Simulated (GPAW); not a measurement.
## Near-edge structure at the O K edge of Ag2O (Pn-3m)

What does one-electron theory with a core hole give for the O K edge of Ag2O (Pn-3m)?

Program: GPAW 26.7.0. Level of theory: X-ray absorption from dipole matrix elements to empty bands, plane-wave PAW RPBE. Results are calculated unless marked as measured.

Report form: the programs' logs are mostly left out.

The database entry behind the starting cell is an old determination (1922), so it need not match the best structure at ambient conditions.

### 1. The starting structure

The structure is cubic, space group Pn-3m (No. 224). The conventional cell has a = 4.718 Å, b = 4.718 Å, c = 4.718 Å, α = 90.00°, β = 90.00°, γ = 90.00°. Nearest to Ag lie 2 O at 2.04 Å. Nearest to O lie 4 Ag at 2.04 Å. Farther neighbours and most contacts between anions are not listed.

Coordinates:

```cif
data_structure
_symmetry_space_group_name_H-M 'Pn-3m:1'
_symmetry_Int_Tables_number 224
_cell_length_a 4.7180
_cell_length_b 4.7180
_cell_length_c 4.7180
_cell_angle_alpha 90.000
_cell_angle_beta 90.000
_cell_angle_gamma 90.000
_cell_volume 105.02
loop_
_atom_site_label
_atom_site_type_symbol
_atom_site_symmetry_multiplicity
_atom_site_Wyckoff_symbol
_atom_site_fract_x
_atom_site_fract_y
_atom_site_fract_z
_atom_site_occupancy
Ag1 Ag 4 b 0.75000 0.25000 0.75000 1
O1 O 2 a 0.50000 0.50000 0.50000 1
```

### 2. The field without a hole

The ground state comes first: it tells whether the system has a gap, which decides how the excited electron is treated.

The input, scf.py:

```python
import numpy as np
from ase import Atoms
from ase.parallel import parprint, paropen
from gpaw import GPAW, PW, FermiDirac, Mixer, MixerDif, setup_paths
from gpaw.test import gen
setup_paths.insert(0, '.')
gen('O', name='nch1s', xcname='RPBE', corehole=(1, 0, 0), write_xml=True)
from gpaw.mpi import world
world.barrier()

atoms = Atoms('Ag4O2',
    cell=[[4.718, 0, 0],
     [0, 4.718, 0],
     [0, 0, 4.718]],
    scaled_positions=[[0.75, 0.25, 0.75],
     [0.75, 0.75, 0.25],
     [0.25, 0.75, 0.75],
     [0.25, 0.25, 0.25],
     [0.5, 0.5, 0.5],
     [0, 0, 0]],
    pbc=True)
atoms.calc = calc = GPAW(legacy_gpaw=True, mode=PW(500), xc='RPBE', setups={4: 'nch1s'},
    kpts={'size': (5, 5, 5), 'gamma': True}, occupations=FermiDirac(0.05),
    charge=0, mixer=Mixer(0.1, 5, 50), maxiter=150,
    convergence={'density': 0.0001}, txt='scf.txt')
energy = atoms.get_potential_energy() + calc.get_reference_energy()
ef = calc.get_fermi_level()
out = dict(energy=energy, fermi=ef, forces=atoms.get_forces().tolist())
parprint(f'all-electron energy {energy:.4f} eV, Fermi level {ef:.4f} eV')
ev = np.array([[calc.get_eigenvalues(k, s) for k in range(len(calc.get_ibz_k_points()))] for s in range(calc.get_number_of_spins())])
out['homo'], out['lumo'], out['counts'] = ev[ev < ef].max(), ev[ev > ef].min(), sorted(set((ev < ef).sum((0, 2)).tolist()))
out['filled'] = (ev[:, 0] < ef).sum(1).tolist()
import json
with paropen('out.json', 'w') as f:
    json.dump(out, f)
```

Run with:

```bash
OMP_NUM_THREADS=1 mpirun -n 4 gpaw python scf.py
```

It took 11 s on 4 MPI ranks of Intel Xeon Platinum 8559C (Emerald Rapids), shared host; peak memory 0.2 GiB.

The mesh shows no gap, so the system is treated as a metal and the core electron is put at the Fermi level (neutral cell).

### 3. Spectrum without a core hole, O atom 5

Without a hole the spectrum is the empty density of states of the right symmetry on the absorber, weighted by matrix elements. It needs only the small cell and serves as the baseline. The data set with a hole of occupation 0 only carries the core orbital.

The absorber has 4 Ag at 2.04 Å (tetrahedral, site symmetry -43m).

The input, xas.py:

```python
import numpy as np
from ase import Atoms
from ase.parallel import parprint, paropen
from gpaw import GPAW, PW, FermiDirac, Mixer, MixerDif, setup_paths
from gpaw.test import gen
setup_paths.insert(0, '.')
gen('O', name='nch1s', xcname='RPBE', corehole=(1, 0, 0), write_xml=True)
from gpaw.mpi import world
world.barrier()

atoms = Atoms('Ag4O2',
    cell=[[4.718, 0, 0],
     [0, 4.718, 0],
     [0, 0, 4.718]],
    scaled_positions=[[0.75, 0.25, 0.75],
     [0.75, 0.75, 0.25],
     [0.25, 0.75, 0.75],
     [0.25, 0.25, 0.25],
     [0.5, 0.5, 0.5],
     [0, 0, 0]],
    pbc=True)
atoms.calc = calc = GPAW(legacy_gpaw=True, mode=PW(500), xc='RPBE', setups={4: 'nch1s'},
    kpts={'size': (7, 7, 7), 'gamma': True}, occupations=FermiDirac(0.1),
    charge=0, mixer=Mixer(0.1, 5, 50), maxiter=150,
    convergence={'density': 0.0001}, txt='scf.txt')
energy = atoms.get_potential_energy() + calc.get_reference_energy()
ef = calc.get_fermi_level()
out = dict(energy=energy, fermi=ef, forces=atoms.get_forces().tolist())
parprint(f'all-electron energy {energy:.4f} eV, Fermi level {ef:.4f} eV')
ev = np.array([[calc.get_eigenvalues(k, s) for k in range(len(calc.get_ibz_k_points()))] for s in range(calc.get_number_of_spins())])
out['homo'], out['lumo'], out['counts'] = ev[ev < ef].max(), ev[ev > ef].min(), sorted(set((ev < ef).sum((0, 2)).tolist()))
out['filled'] = (ev[:, 0] < ef).sum(1).tolist()

from ase.units import Ha
from gpaw.xas import dipole_matrix_elements
nb = int(calc.get_number_of_electrons() / 2) + 66
top, nb = nb, nb + 8 + nb // 12
nscf = calc.fixed_density(kpts={'size': (7, 7, 7), 'gamma': True}, nbands=nb,
    convergence={'bands': top, 'eigenstates': 1e-5}, maxiter=60, txt='nscf.txt')
cell = atoms.cell.array
ops = [cell.T @ U.T @ np.linalg.inv(cell.T) for U in nscf.wfs.kd.symmetry.op_scc]
E = np.arange(-25, 34, 0.1)
fwhm = np.interp(E, [4, 25], [0.9, 3.5])
Y, X, zero, highest = 0, 0, 1e9, 1e9
for spin in range(nscf.get_number_of_spins()):
    wfs = nscf.wfs
    A = dipole_matrix_elements(wfs.setups[4])
    eps = np.zeros((wfs.kd.nibzkpts, nb))
    d = np.zeros((3, A.shape[1], wfs.kd.nibzkpts, nb), complex)
    for kpt in wfs.kpt_u:
        if kpt.s == spin and 4 in kpt.P_ani:
            eps[kpt.k] = kpt.eps_n * Ha
            d[:, :, kpt.k] = (kpt.weight * wfs.nspins / 2) ** 0.5 * np.inner(A, kpt.P_ani[4])
    world.sum(eps)
    world.sum(d)
    T = np.einsum('amkn,bmkn->abkn', d, d.conj()).real
    T = sum(np.einsum('ai,ijkn,bj->abkn', R, T, R) for R in ops) / len(ops)
    empty = eps > ef
    zero, highest = min(zero, eps[empty].min()), min(highest, eps[:, top - 1].min())
    lines = [(eps, T, empty)] if spin == 0 else lines + [(eps, T, empty)]
for eps, T, empty in lines:
    f = np.einsum('aakn->akn', T).reshape(3, -1)
    x = eps.ravel() - zero
    w = np.interp(x, E, fwhm) / 2.35482
    g = np.exp(-0.5 * ((E[:, None] - x) / w) ** 2) / (w * (2 * np.pi) ** 0.5)
    Y = Y + (f * empty.ravel()) @ g.T
    X = X + (f * ~empty.ravel()) @ g.T
out.update(E=E.round(2).tolist(), xas=Y.tolist(), xes=X.tolist(), zero=zero, valid=highest - zero, nk=len(eps), nb=nb)
for i in range(0, len(E), 10):
    parprint(f'{E[i]:7.2f}', *(f'{v:10.3e}' for v in Y[:, i]))
import json
with paropen('out.json', 'w') as f:
    json.dump(out, f)
```

Run with:

```bash
OMP_NUM_THREADS=1 mpirun -n 4 gpaw python xas.py
```

It took 35 s on 4 MPI ranks; peak memory 0.3 GiB; 2.3 min of CPU time.

The O K spectrum, O atom 5, no core hole (energy from the lowest empty level; intensity scaled to a mean of 1 over the first 20 eV):

| E (eV) | intensity |
| --- | --- |
| -2.0 | 0.00 |
| -1.4 | 0.00 |
| -0.8 | 0.00 |
| -0.2 | 0.04 |
| 0.4 | 0.23 |
| 1.0 | 0.69 |
| 1.6 | 1.46 |
| 2.2 | 2.15 |
| 2.8 | 2.73 |
| 3.4 | 2.36 |
| 4.0 | 1.30 |
| 4.6 | 1.20 |
| 5.2 | 1.10 |
| 5.8 | 0.83 |
| 6.4 | 0.87 |
| 7.0 | 1.02 |
| 7.6 | 0.89 |
| 8.2 | 0.73 |
| 8.8 | 0.67 |
| 9.4 | 0.76 |
| 10.0 | 0.94 |
| 10.6 | 1.18 |
| 11.2 | 1.37 |
| 11.8 | 1.41 |
| 12.4 | 1.30 |
| 13.0 | 1.09 |
| 13.6 | 0.88 |
| 14.2 | 0.73 |
| 14.8 | 0.63 |
| 15.4 | 0.57 |
| 16.0 | 0.56 |
| 16.6 | 0.56 |
| 17.2 | 0.55 |
| 17.8 | 0.54 |
| 18.4 | 0.55 |
| 19.0 | 0.60 |
| 19.6 | 0.67 |
| 20.2 | 0.72 |
| 20.8 | 0.74 |
| 21.4 | 0.72 |
| 22.0 | 0.70 |
| 22.6 | 0.70 |
| 23.2 | 0.73 |
| 23.8 | 0.78 |
| 24.4 | 0.83 |
| 25.0 | 0.87 |
| 25.6 | 0.87 |
| 26.2 | 0.86 |
| 26.8 | 0.83 |
| 27.4 | 0.80 |
| 28.0 | 0.76 |
| 28.6 | 0.72 |
| 29.2 | 0.68 |
| 29.8 | 0.63 |
| 30.4 | 0.58 |
| 31.0 | 0.54 |
| 31.6 | 0.51 |

Main maxima below 24 eV (height): 2.9 eV (2.74), 4.8 eV (1.23), 7.0 eV (1.02) and 11.6 eV (1.42). A K edge sees empty p states on the absorber.

The same matrix elements for filled bands give the O K emission of O atom 5 (ground-state approximation; energy from the lowest empty level, largest value 1):

| E (eV) | emission |
| --- | --- |
| -24.00 | 0.00 |
| -23.25 | 0.00 |
| -22.50 | 0.00 |
| -21.75 | 0.00 |
| -21.00 | 0.00 |
| -20.25 | 0.00 |
| -19.50 | 0.00 |
| -18.75 | 0.00 |
| -18.00 | 0.00 |
| -17.25 | 0.00 |
| -16.50 | 0.00 |
| -15.75 | 0.00 |
| -15.00 | 0.00 |
| -14.25 | 0.00 |
| -13.50 | 0.00 |
| -12.75 | 0.00 |
| -12.00 | 0.00 |
| -11.25 | 0.00 |
| -10.50 | 0.00 |
| -9.75 | 0.00 |
| -9.00 | 0.00 |
| -8.25 | 0.00 |
| -7.50 | 0.27 |
| -6.75 | 0.99 |
| -6.00 | 0.75 |
| -5.25 | 0.83 |
| -4.50 | 0.24 |
| -3.75 | 0.16 |
| -3.00 | 0.28 |
| -2.25 | 0.63 |
| -1.50 | 0.51 |
| -0.75 | 0.46 |
| 0.00 | 0.06 |
| 0.75 | 0.00 |
| 1.50 | 0.00 |
| 2.25 | 0.00 |
| 3.00 | 0.00 |

Emission maxima: -6.8 eV (1.00), -5.4 eV (0.89) and -2.2 eV (0.64).

### 4. Supercell without a hole, the energy reference

The photon energy needs a difference of total energies, so the cell and mesh of the coming hole run are first run without a hole.

Changes to scf.py since step 2:

```diff
@@ -10,15 +10,21 @@
 
-atoms = Atoms('Ag4O2',
-    cell=[[4.718, 0, 0],
-     [0, 4.718, 0],
-     [0, 0, 4.718]],
-    scaled_positions=[[0.75, 0.25, 0.75],
-     [0.75, 0.75, 0.25],
-     [0.25, 0.75, 0.75],
-     [0.25, 0.25, 0.25],
-     [0.5, 0.5, 0.5],
-     [0, 0, 0]],
+atoms = Atoms('Ag8O4',
+    cell=[[4.718, 0, 4.718],
+     [0, 4.718, 4.718],
+     [0, -4.718, 4.718]],
+    scaled_positions=[[0.75, 0.125, 0.875],
+     [0.75, 0.625, 0.375],
+     [0.75, 0.125, 0.375],
+     [0.75, 0.625, 0.875],
+     [0.25, 0.625, 0.875],
+     [0.25, 0.125, 0.375],
+     [0.25, 0.125, 0.875],
+     [0.25, 0.625, 0.375],
+     [0.5, 0.25, 0.75],
+     [0.5, 0.75, 0.25],
+     [0, 0, 0],
+     [0, 0.5, 0.5]],
     pbc=True)
-atoms.calc = calc = GPAW(legacy_gpaw=True, mode=PW(500), xc='RPBE', setups={4: 'nch1s'},
-    kpts={'size': (5, 5, 5), 'gamma': True}, occupations=FermiDirac(0.05),
+atoms.calc = calc = GPAW(legacy_gpaw=True, mode=PW(500), xc='RPBE', setups={8: 'nch1s'},
+    kpts={'size': (5, 5, 5), 'gamma': True}, occupations=FermiDirac(0.1),
     charge=0, mixer=Mixer(0.1, 5, 50), maxiter=150,
```

Run with:

```bash
OMP_NUM_THREADS=1 mpirun -n 4 gpaw python scf.py
```

It took 47 s on 4 MPI ranks; peak memory 0.27 GiB; 3.1 min of CPU time.

Reference energy: -1165060.254 eV with the cores included.

### 5. Spectrum with XCH, O atom 5

The holes are 6.7 Å apart. In GPAW the data set carries the hole's charge, so charge=0 means a charged cell and charge=-1 a neutral one. The excited electron is kept in the cell, where it fills the lowest empty states and screens the hole. After the field has converged, empty bands are computed with the density fixed and the dipole matrix elements are summed.

Changes to xas.py since step 3:

```diff
@@ -6,3 +6,3 @@
 setup_paths.insert(0, '.')
-gen('O', name='nch1s', xcname='RPBE', corehole=(1, 0, 0), write_xml=True)
+gen('O', name='fch1s', xcname='RPBE', corehole=(1, 0, 1), write_xml=True)
 from gpaw.mpi import world
@@ -10,16 +10,22 @@
 
-atoms = Atoms('Ag4O2',
-    cell=[[4.718, 0, 0],
-     [0, 4.718, 0],
-     [0, 0, 4.718]],
-    scaled_positions=[[0.75, 0.25, 0.75],
-     [0.75, 0.75, 0.25],
-     [0.25, 0.75, 0.75],
-     [0.25, 0.25, 0.25],
-     [0.5, 0.5, 0.5],
-     [0, 0, 0]],
+atoms = Atoms('Ag8O4',
+    cell=[[4.718, 0, 4.718],
+     [0, 4.718, 4.718],
+     [0, -4.718, 4.718]],
+    scaled_positions=[[0.75, 0.125, 0.875],
+     [0.75, 0.625, 0.375],
+     [0.75, 0.125, 0.375],
+     [0.75, 0.625, 0.875],
+     [0.25, 0.625, 0.875],
+     [0.25, 0.125, 0.375],
+     [0.25, 0.125, 0.875],
+     [0.25, 0.625, 0.375],
+     [0.5, 0.25, 0.75],
+     [0.5, 0.75, 0.25],
+     [0, 0, 0],
+     [0, 0.5, 0.5]],
     pbc=True)
-atoms.calc = calc = GPAW(legacy_gpaw=True, mode=PW(500), xc='RPBE', setups={4: 'nch1s'},
-    kpts={'size': (7, 7, 7), 'gamma': True}, occupations=FermiDirac(0.1),
-    charge=0, mixer=Mixer(0.1, 5, 50), maxiter=150,
+atoms.calc = calc = GPAW(legacy_gpaw=True, mode=PW(500), xc='RPBE', setups={8: 'fch1s'},
+    kpts={'size': (5, 5, 5), 'gamma': True}, occupations=FermiDirac(0.1),
+    charge=-1, mixer=Mixer(0.1, 5, 50), maxiter=150,
     convergence={'density': 0.0001}, txt='scf.txt')
@@ -35,3 +41,3 @@
 from gpaw.xas import dipole_matrix_elements
-nb = int(calc.get_number_of_electrons() / 2) + 66
+nb = int(calc.get_number_of_electrons() / 2) + 128
 top, nb = nb, nb + 8 + nb // 12
@@ -41,3 +47,3 @@
 ops = [cell.T @ U.T @ np.linalg.inv(cell.T) for U in nscf.wfs.kd.symmetry.op_scc]
-E = np.arange(-25, 34, 0.1)
+E = np.arange(-6, 34, 0.1)
 fwhm = np.interp(E, [4, 25], [0.9, 3.5])
@@ -46,3 +52,3 @@
     wfs = nscf.wfs
-    A = dipole_matrix_elements(wfs.setups[4])
+    A = dipole_matrix_elements(wfs.setups[8])
     eps = np.zeros((wfs.kd.nibzkpts, nb))
@@ -50,5 +56,5 @@
     for kpt in wfs.kpt_u:
-        if kpt.s == spin and 4 in kpt.P_ani:
+        if kpt.s == spin and 8 in kpt.P_ani:
             eps[kpt.k] = kpt.eps_n * Ha
-            d[:, :, kpt.k] = (kpt.weight * wfs.nspins / 2) ** 0.5 * np.inner(A, kpt.P_ani[4])
+            d[:, :, kpt.k] = (kpt.weight * wfs.nspins / 2) ** 0.5 * np.inner(A, kpt.P_ani[8])
     world.sum(eps)
```

Run with:

```bash
OMP_NUM_THREADS=1 mpirun -n 4 gpaw python xas.py
```

Run time: 3.4 min. Hardware: 4 MPI ranks; peak memory 0.51 GiB; 14 min of CPU time.

The O K spectrum, O atom 5, excited-electron core hole (neutral cell) (energy from the lowest empty level; intensity scaled to a mean of 1 over the first 20 eV):

| E (eV) | intensity |
| --- | --- |
| -2.0 | 0.00 |
| -1.0 | 0.00 |
| 0.0 | 0.57 |
| 1.0 | 2.21 |
| 2.0 | 2.22 |
| 3.0 | 0.78 |
| 4.0 | 1.00 |
| 5.0 | 0.71 |
| 6.0 | 0.95 |
| 7.0 | 0.82 |
| 8.0 | 0.88 |
| 9.0 | 1.16 |
| 10.0 | 1.37 |
| 11.0 | 1.34 |
| 12.0 | 0.96 |
| 13.0 | 0.68 |
| 14.0 | 0.57 |
| 15.0 | 0.58 |
| 16.0 | 0.61 |
| 17.0 | 0.63 |
| 18.0 | 0.75 |
| 19.0 | 0.89 |
| 20.0 | 0.88 |
| 21.0 | 0.83 |
| 22.0 | 0.91 |
| 23.0 | 1.04 |
| 24.0 | 1.09 |
| 25.0 | 1.02 |
| 26.0 | 0.91 |
| 27.0 | 0.84 |
| 28.0 | 0.78 |
| 29.0 | 0.71 |
| 30.0 | 0.64 |
| 31.0 | 0.61 |
| 32.0 | 0.65 |

Main maxima below 24 eV (height): 1.5 eV (2.70), 3.7 eV (1.08), 6.0 eV (0.95), 10.5 eV (1.40), 19.4 eV (0.90) and 23.8 eV (1.09). 

The total-energy difference is 539.02 eV. One term is added: -8.91 eV, since the hole is spin-paired here and a spin-polarised one costs that much less in the free atom (computed apart). The photon energy is then 530.12 eV. The functional leaves an error of a few eV in such absolute values.

### 6. Cell without a hole, the energy reference

The cell changes for the next run, so it gets a reference energy of its own.

Changes to scf.py since step 4:

```diff
@@ -10,20 +10,14 @@
 
-atoms = Atoms('Ag8O4',
-    cell=[[4.718, 0, 4.718],
-     [0, 4.718, 4.718],
-     [0, -4.718, 4.718]],
-    scaled_positions=[[0.75, 0.125, 0.875],
-     [0.75, 0.625, 0.375],
-     [0.75, 0.125, 0.375],
-     [0.75, 0.625, 0.875],
-     [0.25, 0.625, 0.875],
-     [0.25, 0.125, 0.375],
-     [0.25, 0.125, 0.875],
-     [0.25, 0.625, 0.375],
-     [0.5, 0.25, 0.75],
-     [0.5, 0.75, 0.25],
-     [0, 0, 0],
-     [0, 0.5, 0.5]],
+atoms = Atoms('Ag4O2',
+    cell=[[4.718, 0, 0],
+     [0, 4.718, 0],
+     [0, 0, 4.718]],
+    scaled_positions=[[0.75, 0.25, 0.75],
+     [0.75, 0.75, 0.25],
+     [0.25, 0.75, 0.75],
+     [0.25, 0.25, 0.25],
+     [0.5, 0.5, 0.5],
+     [0, 0, 0]],
     pbc=True)
-atoms.calc = calc = GPAW(legacy_gpaw=True, mode=PW(500), xc='RPBE', setups={8: 'nch1s'},
+atoms.calc = calc = GPAW(legacy_gpaw=True, mode=PW(500), xc='RPBE', setups={4: 'nch1s'},
     kpts={'size': (5, 5, 5), 'gamma': True}, occupations=FermiDirac(0.1),
```

Run with:

```bash
OMP_NUM_THREADS=1 mpirun -n 4 gpaw python scf.py
```

The job ended after 10 s (4 MPI ranks; peak memory 0.2 GiB).

Reference energy: -582530.125 eV with the cores included.

[end of part 1 of 2]

[Logs are printed without paths, hosts, clocks, repeated set-up lines and the standing remarks that a program may print on its own settings, such as how far it seeks lower states.]

[Hosts, paths, dates, database ids (printed as entryN), source tags and the programs' standing remarks are cut or masked in the printed files.]

[Lists of maxima count a maximum above −3 eV only where it reaches 4 % of the highest in the window and stands out from its surroundings by 2 % of it (1.5 % where it reaches 55 %); shoulders and weaker maxima are passed over, and of the rest the first, up to two pre-edge ones and the few strongest are named.]
